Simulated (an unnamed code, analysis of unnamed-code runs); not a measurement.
# Capture and optical transitions at V_O (F centre) in Li2O (Fm-3m) (+1/0), part 2 of 2

Aim: the energy curves of two charge states of V_O (F centre) in Li2O (Fm-3m) along the line between their structures, and what follows for transitions and capture. Model: a cell of 96 host atoms with 1 O taken out, both states relaxed beforehand.

unnamed code; plane-wave PAW DFT, PBEsol; two charge states of a defect supercell on the line between their minima, with what follows for optical transitions and capture.

So far. Step 3 (The two energy curves): On a common scale the upper curve is charge +1 with an electron at the conduction bottom, so its minimum is set 2.50 eV (gap less level) over that of charge 0. Step 4 (Analysis of the line): ΔQ = 0.796 amu½ Å, ΔR = 0.274 Å, so the mode's mass is 8.4 amu.

### Step 6. Orbitals for the electron–phonon coupling

Level of this step: plane-wave DFT on norm-conserving files, PBEsol; tight single point of a defect supercell with an export of orbitals (unnamed code).

The coupling needs overlaps of orbitals at neighbouring structures, which the program takes from norm-conserving runs with a tight threshold. They are made at the minimum of charge 0, the less charged state, and at four steps along the line, two short and two twice as long. The cutoff is set under the files' recommended 1143 eV to save time; its effect on the coupling is not tested here.

The input cc1.nc0/input.yaml has the atoms of cc1.q0.l0/input.yaml; these sections differ:

```yaml
crystal:
  symmetry: { detect: false }
basis:
  xc_grid: 2
  ecutwfc: 820
hamiltonian:
  xc: pbesol
  pseudopotentials: { kind: nc }
scf:
  occupations: { method: fermi_dirac, width: 0.01 }
  max_iter: 120
  lower_state_search: "off"
  n_extra_bands: 71
  convergence: { dr2_threshold: "1.0e-12 eV" }
output:
  orbitals: { bands: [v30, c30], seedname: "../cc1.nc0" }
  eigenstates: { localisation: true }
checkpoint:
  write: "../cc1.nc0.run"
  compress: false
  write_wavefunctions: true
  write_every: 100000
```

Left out against it: crystal.host.

The run is started by

```sh
$ dft run input.yaml --threads 4 --pin off --max-ram 7536MiB --backend cpu --events-out ev --progress --plain --runs-dir out
```

Numbers of over 12 decimals in the logs are rounded to 6 here.

What it wrote:

```text
[...]
Warning: basis.ecutwfc = 820 eV is below the records' recommended 1142.878222 eV, and the density's cutoff is lower with it unless basis.ecutrho_ratio is high enough to keep the records' density cutoff: compare with a run at a higher cutoff
[...]
Crystal: 95 atoms, lattice volume = 768.519 Å³
Basis set: ecut = 820 eV, 40843 PW (Γ), exchange–correlation on 180×180×180 points (8 copies of the dense FFT grid, shifted against one another)
Bands: 260, of which v1, the nominal top of the filled ones, is band 189 counted from 1 (188 counted from 0)
Symmetry: 1 space group operations
k-points: 1
[...]
SCF iter   1: F=—  HF=-26469.069099 eV  |F-HF|=—  |Δ(HF+E_count)|=         —  Δρ=5.80e-2  dr2=1.46e1  ethr=3.10e-3  ⟨swp⟩=6.0  Hψ=1090  notcnv=0  defer=27
[...]
SCF iter  16: F=-26464.581700 eV  HF=-26464.581700 eV  |F-HF|=7.28e-12  |Δ(HF+E_count)|=  2.18e-11  Δρ=2.35e-9  dr2=1.94e-14  ethr=1.00e-12  ⟨swp⟩=28.0  Hψ=2133  notcnv=0
Converged-ψ floor refinement (derivative, response, wavefunction or occupation consumer): ⟨swp⟩=22.0  Hψ=1260  notcnv=0
SCF 1 converged in 16 iterations: F = -26464.581700 eV  dr2 = 1.94e-14
SCF converged after 16 iterations
Free energy (F): -26464.581700 eV
[...]
Internal energy: -26464.581700 eV  (E = F + TS)
E sigma→0 (E₀):  -26464.581700 eV
Fermi energy:    6.516294 eV
[...]
--- Band table (eV) ---
[...]
```

Elapsed: 27 s, on 4 threads of Arm Neoverse V1, shared host; peak memory 1.7 GiB; 1.8 min of CPU time.

Levels next to the filling edge (bands from 0):

```csv
spin,band,energy (eV),occupation,spread over (atoms)
both,183,2.288,2.00,28.4
both,184,2.288,2.00,24.5
both,185,2.710,2.00,38.1
both,186,2.710,2.00,38.3
both,187,2.710,2.00,38.0
both,188,5.346,2.00,13.0
both,189,7.693,0.00,86.3
both,190,7.693,0.00,86.3
both,191,7.732,0.00,86.1
both,192,8.324,0.00,74.2
both,193,8.545,0.00,42.8
```

The displaced runs:

```csv
Q (amu½ Å),outcome,energy less the first (meV),time
-0.2220,converged,32.64,31 s
-0.1110,converged,8.55,30 s
0.1110,converged,6.82,30 s
0.2220,converged,28.83,32 s
```

### Step 7. The coupling

The slope of the matrix element between the defect level and the band-edge states, along the line, is the coupling that drives capture.

Input file cc1.yaml:

```yaml
reference: cc1.nc0.orbitals
displaced: [cc1.nc1.orbitals, cc1.nc2.orbitals, cc1.nc3.orbitals, cc1.nc4.orbitals]
states: [v8, c8]
```

The run is started by

```sh
$ dft overlap-orbitals cc1.yaml
```

What it wrote:

```text
5 exports of 60 bands, 1 k-points, 1 spin channels
  cc1.nc1.orbitals: displacement 0.0764 Å, of one atom 0.0240 Å at most, of the centre of mass 0.0000 Å (removed); Q -0.22199 amu^1/2 Å
[...]
electron–phonon couplings W at the reference, in eV/(amu^1/2 Å), by a polynomial of degree 3 in Q (geometries fitted: 4); the fit error is an estimate, the difference from a quadratic fit; collinearity error 2.8e-8
k-point 0 (0.0000, 0.0000, 0.0000)
  state  energy (eV)  occupation  completeness       dE/dQ
  v8          2.2853      2.0000      0.999739    -0.17086
  v7          2.2878      2.0000      0.999642    -0.05258
  v6          2.2881      2.0000      0.999611    -0.05628
  v5          2.2881      2.0000      0.999611    -0.05155
  v4          2.7101      2.0000      0.999337    -0.06865
  v3          2.7103      2.0000      0.999336    -0.06890
  v2          2.7104      2.0000      0.999336    -0.06881
  v1          5.3464      2.0000      0.999514     0.90332
  c1          7.6931      0.0000      0.999936     0.00924
  c2          7.6934      0.0000      0.999936     0.00843
  c3          7.7320      0.0000      0.999885    -0.05911
  c4          8.3237      0.0000      0.999949    -0.12103
  c5          8.5450      0.0000      0.999741     0.39872
  c6          8.5470      0.0000      0.999752     0.39437
  c7          8.5477      0.0000      0.999715     0.39224
  c8          8.9341      0.0000      0.999931    -0.03642
  pair         difference (eV)         |W| |W corrected|   fit error   |W| (eV per Å of the norm)  derivative coupling of corrected W (1/(amu^1/2 Å))
  v1 c4                 2.9773    0.151961      0.157374    0.000160                     0.441255             0.052859
[...]
c2 c8                 1.2407    0.099818      0.099079    0.000070                     0.289846             0.079859
[...]
v8 v7                 0.0025    0.019626      0.019626    0.000029                     0.056990             7.771386
[...]
largest fit error between levels: 0.000229 eV/(amu^1/2 Å)
written to cc1.orbital_overlaps
```

Elapsed: 0.27 s, on 4 threads.

W = d⟨defect|H|band⟩/dQ in eV amu⁻½ Å⁻¹, root mean square over the states named: the first spread-out states under and over the defect level, with partners within 0.06 eV, five at most; they need not be the host's band edges:

```csv
carrier,spin,defect level,edge states,|W|,|W| with the projectors' correction,fit error,slope of the defect level (same unit)
hole,both,v1,v2 v3 v4,2.9e-4,2.8e-4,5.1e-7,0.903
electron,both,v1,c1 c2 c3,0.0882,0.0856,1.3e-4,0.903
```

The largest couplings of the defect level to single states of the window: c4 (+2.98 eV) 0.16, c3 (+2.39 eV) 0.15, c6 (+3.20 eV) 9.1e-4, c1 (+2.35 eV) 7.1e-4, v5 (-3.06 eV) 5.5e-4.

### Step 8. Masses of the carriers

A charged centre draws or repels the carrier, by a factor that depends on its mass.

Input file masses/input.yaml:

```yaml
crystal:
  lattice:
    - [0.0, 2.2899436, 2.2899436]
    - [2.2899436, 0.0, 2.2899436]
    - [2.2899436, 2.2899436, 0.0]
  atoms:
    - { symbol: Li, position: [0.75, 0.75, 0.75] }
    - { symbol: Li, position: [0.25, 0.25, 0.25] }
    - { symbol: O, position: [0.0, 0.0, 0.0] }
basis:
  ecutwfc: 420
  xc_grid: 2
hamiltonian:
  xc: pbesol
kpoints:
  mp_grid: { grid: [10, 10, 10] }
scf:
  occupations: { method: fixed }
  n_extra_bands: 6
  self_checks: high
output:
  eigenstates:
    kpoints:
      - [0.0, 0.0, 0.0]
      - [0.0, 0.01093368, 0.01093368]
      - [0.0, -0.01093368, -0.01093368]
      - [0.01093368, 0.0, 0.01093368]
      - [-0.01093368, 0.0, -0.01093368]
      - [0.01093368, 0.01093368, 0.0]
      - [-0.01093368, -0.01093368, 0.0]
      - [0.0, 0.5, 0.5]
      - [0.0, 0.51093368, 0.51093368]
      - [0.0, 0.48906632, 0.48906632]
      - [0.01093368, 0.5, 0.51093368]
      - [-0.01093368, 0.5, 0.48906632]
      - [0.01093368, 0.51093368, 0.5]
      - [-0.01093368, 0.48906632, 0.5]
checkpoint:
  read: "../edges.run"
```

The run is started by

```sh
$ dft run input.yaml --threads 4 --pin off --max-ram 7536MiB --backend cpu --events-out ev --progress --plain --runs-dir out
```

What it wrote:

```text
[...]
Crystal: 3 atoms, lattice volume = 24.016 Å³
Basis set: ecut = 420 eV, 459 PW (Γ), exchange–correlation on 48×48×48 points (8 copies of the dense FFT grid, shifted against one another)
Bands: 12, of which v1, the nominal top of the filled ones, is band 6 counted from 1 (5 counted from 0)
Symmetry: 48 space group operations
[...]
k-points: 47 of 1000
[...]
SCF converged after 2 iterations
Free energy (F): -969.880637 eV
[...]
Internal energy: -969.880637 eV  (E = F + TS)
E sigma→0 (E₀):  -969.880637 eV
Fermi energy:    2.991362 eV
[...]
--- Band table (eV; the first three rows and the last of 47) ---
  k-point 0: bands = [... 2 lower, -12.3976, 2.9914, 2.9914, 2.9914, 8.3355, 14.9602, 14.9602, 14.9602, ... 2 higher]
  k-point 1: bands = [... 2 lower, -12.3784, 2.6371, 2.9403, 2.9403, 8.6107, 14.9909, 15.1102, 15.1102, ... 2 higher]
  [... further k-points left out ...]
```

Run time: 0.42 s. Hardware: 4 threads; peak memory 0.27 GiB; 1 s of CPU time.

Second differences of the edge levels at 0.03 Å⁻¹, averaged as inverse masses over directions and degenerate bands, give 0.51 mₑ for electrons and 1.33 mₑ for holes (no spin–orbit coupling). They enter the Sommerfeld factor and the thermal velocity alone.

### Step 9. Capture of an electron, charge +1 to 0

The curves, the energy released (gap less level) and the coupling give the rate of capture by emission of many phonons. The lines are broadened by 0.8 of the final state's quantum from a parabola through all points (the command fits its own curves, starred points included); the degeneracy counts equivalent final structures from the two point groups; the ions beyond the cell enter as one more mode, at the host's longitudinal optical energy from its linear-response run.

Input file cc1.electron.yaml:

```yaml
curves:
  runs:
    initial: [cc1.qp1_M1.lm1.run, cc1.qp1_M1.lm0.5.run, cc1.qp1_M1.l0.run, cc1.qp1_M1.l0.25.run, cc1.qp1_M1.l0.5.run, cc1.qp1_M1.l0.75.run, cc1.qp1_M1.l1.run, cc1.qp1_M1.l1.5.run, cc1.qp1_M1.l2.run]
    final: [cc1.q0.lm1.run, cc1.q0.lm0.5.run, cc1.q0.l0.run, cc1.q0.l0.25.run, cc1.q0.l0.5.run, cc1.q0.l0.75.run, cc1.q0.l1.run, cc1.q0.l1.5.run, cc1.q0.l2.run]
    polar_host:
      electronic_epsilon: 2.93
      static_epsilon: 6.74
      phonon_energy: "87.5 meV"
energy_released: "2.501 eV"
coupling: 0.0856
coupling_at: final
degeneracy: 1
carrier:
  effective_mass: 0.507
  charge_ratio: -1
  epsilon: 6.74
temperatures: [77, 100, 150, 300, 350, 600]
broadening: "55.6 meV"
```

The run is started by

```sh
$ dft capture-carriers cc1.electron.yaml
```

What it wrote:

```text
initial          Q = 0.8024 u^1/2 Å, phonon energy 0.07337 eV, fitted to 0.00350 eV r.m.s.
final            Q = 0.0137 u^1/2 Å, phonon energy 0.06968 eV, fitted to 0.01035 eV r.m.s.
crossing         Q = 3.7256 u^1/2 Å, 5.5015 eV over the initial minimum, past the computed points
off the line     0.0000 u^1/2 Å at the most
beyond the cell  phonon energy 0.08750 eV, Huang–Rhys factor 4.9174, in the rates and not in the crossing
volume           768.52 Å^3
   T (K)   rate (1/s)   Sommerfeld   C (cm^3/s)     σ (cm^2)
    77.0     5.3493e7     3.3916e1   1.3943e-12   1.6779e-19
   100.0     5.3565e7     2.9761e1   1.2251e-12   1.2937e-19
   150.0     5.5047e7     2.4300e1   1.0280e-12   8.8633e-20
   300.0     9.9090e7     1.7183e1   1.3086e-12   7.9777e-20
   350.0     1.4028e8     1.5909e1   1.7151e-12   9.6807e-20
   600.0     1.0736e9     1.2155e1   1.0029e-11   4.3234e-19
```

The job ended after 0.62 s (4 threads).

The same call with one choice changed, at 300 K:

```csv
change,C (cm³/s),ratio to the first
none,1.31e-12,1
no polar mode of the host,1.30e-23,1.0e-11
the coupling taken at the initial minimum (wrong on purpose),2.96e-13,0.23
a broadening of 1.2 phonon quanta,1.86e-12,1.4
```

With curves fitted to degree 4 the command refused:

```text
Error: invalid value for `curves`: the initial curve: the fitted polynomial of degree 4 falls without bound. Take an even degree from 2, another one if this is even, or add points further out
```

### Step 10. Capture of a hole, charge 0 to +1

The curves, the energy released (the level) and the coupling give the rate of capture by emission of many phonons. The lines are broadened by 0.8 of the final state's quantum from a parabola through all points (the command fits its own curves, starred points included); the degeneracy counts equivalent final structures from the two point groups; the ions beyond the cell enter as one more mode, at the host's longitudinal optical energy from its linear-response run.

Input file cc1.hole.yaml:

```yaml
curves:
  runs:
    initial: [cc1.q0.lm1.run, cc1.q0.lm0.5.run, cc1.q0.l0.run, cc1.q0.l0.25.run, cc1.q0.l0.5.run, cc1.q0.l0.75.run, cc1.q0.l1.run, cc1.q0.l1.5.run, cc1.q0.l2.run]
    final: [cc1.qp1_M1.lm1.run, cc1.qp1_M1.lm0.5.run, cc1.qp1_M1.l0.run, cc1.qp1_M1.l0.25.run, cc1.qp1_M1.l0.5.run, cc1.qp1_M1.l0.75.run, cc1.qp1_M1.l1.run, cc1.qp1_M1.l1.5.run, cc1.qp1_M1.l2.run]
    polar_host:
      electronic_epsilon: 2.93
      static_epsilon: 6.74
      phonon_energy: "87.5 meV"
energy_released: "2.378 eV"
coupling: 0.000279
coupling_at: initial
degeneracy: 1
carrier:
  effective_mass: 1.333
  charge_ratio: 0
  epsilon: 6.74
temperatures: [77, 150, 250, 300, 500, 700]
broadening: "58.8 meV"
```

The run is started by

```sh
$ dft capture-carriers cc1.hole.yaml
```

What it wrote:

```text
initial          Q = 0.7820 u^1/2 Å, phonon energy 0.06968 eV, fitted to 0.01035 eV r.m.s.
final            Q = -0.0067 u^1/2 Å, phonon energy 0.07337 eV, fitted to 0.00350 eV r.m.s.
[...]
off the line     0.0000 u^1/2 Å at the most
[...]
volume           768.52 Å^3
   T (K)   rate (1/s)   Sommerfeld   C (cm^3/s)     σ (cm^2)
    77.0     4.2698e3     1.0000e0   3.2814e-18   6.4028e-25
   150.0     4.4370e3     1.0000e0   3.4099e-18   4.7671e-25
   250.0     6.1935e3     1.0000e0   4.7598e-18   5.1544e-25
   300.0     8.2764e3     1.0000e0   6.3606e-18   6.2877e-25
   500.0     3.5725e4     1.0000e0   2.7456e-17   2.1023e-24
   700.0     1.4301e5     1.0000e0   1.0991e-16   7.1128e-24
```

Elapsed: 0.63 s, on 4 threads.

### Step 11. What came out

```yaml
level_plus_1_over_0_above_the_valence_top: 2.38 eV
delta_q: 0.80 amu½ Å
relaxation_energy_of_charge_plus_1: 0.41 eV
relaxation_energy_of_charge_0: 0.38 eV
effective_phonon_of_charge_0: 70 meV
huang_rhys_factor_of_charge_0: 5.4
vertical_level_plus_1_to_0: 3.15 eV above the valence top
vertical_level_0_to_plus_1: 1.57 eV above the valence top
coupling_to_the_filled_band_states_v2_v3_v4: 2.8e-4 eV amu⁻½ Å⁻¹
coupling_to_the_empty_band_states_c1_c2_c3: 0.086 eV amu⁻½ Å⁻¹
capture_coefficient_for_an_electron_at_300_k: 1.3e-12 cm³/s
```

A change of charge +1/0 moves the atoms by ΔQ = 0.80 amu½ Å and the cell's lattice takes up 0.41 eV (charge +1) and 0.38 eV (charge 0). From the lower to the upper state's minimum the largest moves are 0.08 to 0.09 Å, by 8 Li atoms, 2.1 Å from the defect's centre. From the cell's curves alone, an electron falling from the conduction bottom emits at 2.12 eV, and lifting it back takes 2.91 eV. For +1 to 0, the corrected one-particle levels (2.49 and 4.00 eV) miss the vertical level from total energies (3.15 eV) by up to 0.85 eV; PBEsol's curvature in the occupation and the error of the finite-size corrections both go into that miss. For 0 to +1, the corrected one-particle levels (2.56 and 0.82 eV) miss the vertical level from total energies (1.57 eV) by up to 0.99 eV; PBEsol's curvature in the occupation and the error of the finite-size corrections both go into that miss. With the corrections the emission is 1.73 eV, not 2.12: the difference comes from what the ions beyond the cell would take up later and the corrections and alignments at the two structures. The electron coefficient changes by a factor of 1.0e-11 with no polar mode of the host and 1.4 with a broadening of 1.2 phonon quanta. The electron run with curves fitted to another degree was refused, so that test is open. Capture of an electron releases 2.50 eV; the fitted curves cross only beyond the computed points (the host's polar mode, which takes up energy too, isn't in these curves), and C is 1.3e-12 cm³/s at 300 K: weak for a trap, but above radiative capture (about 1e-13 cm³/s). Along this line the defect level barely couples to the filled band states taken, so the printed hole coefficient (6.4e-18 cm³/s at 300 K) isn't taken as a result: other states of the band, or modes off this line, can couple more. One coordinate stands for all modes. Where the curves cross high up or not at all, a rate falls steeply with the energy released, so the functional's gap error can move it by orders of magnitude. Ions beyond the cell can't answer the change of charge, so relaxation energies and S on the line, which come from uncorrected cell energies, are too small in ionic hosts, in small cells by a factor that can pass two. The runs told in this session's steps took 7.3 min of wall time together, on 4 threads. Keep in mind: sampling at the zone centre alone can move energies of charged and open-shell states by tenths of an eV or more in cells of this size; PBEsol makes the gap too small and tends to spread out bound carriers.

[Logs are printed without paths, hosts, clocks, repeated set-up lines and the standing remarks that a program may print on its own settings, such as how far it seeks lower states.]

[Hosts, paths, dates, database ids (printed as entryN), source tags and the programs' standing remarks are cut or masked in the printed files.]

[For some hosts the program warned that the k-mesh of the response run may be too coarse for force constants and the static dielectric constant; such warnings are not shown here.]
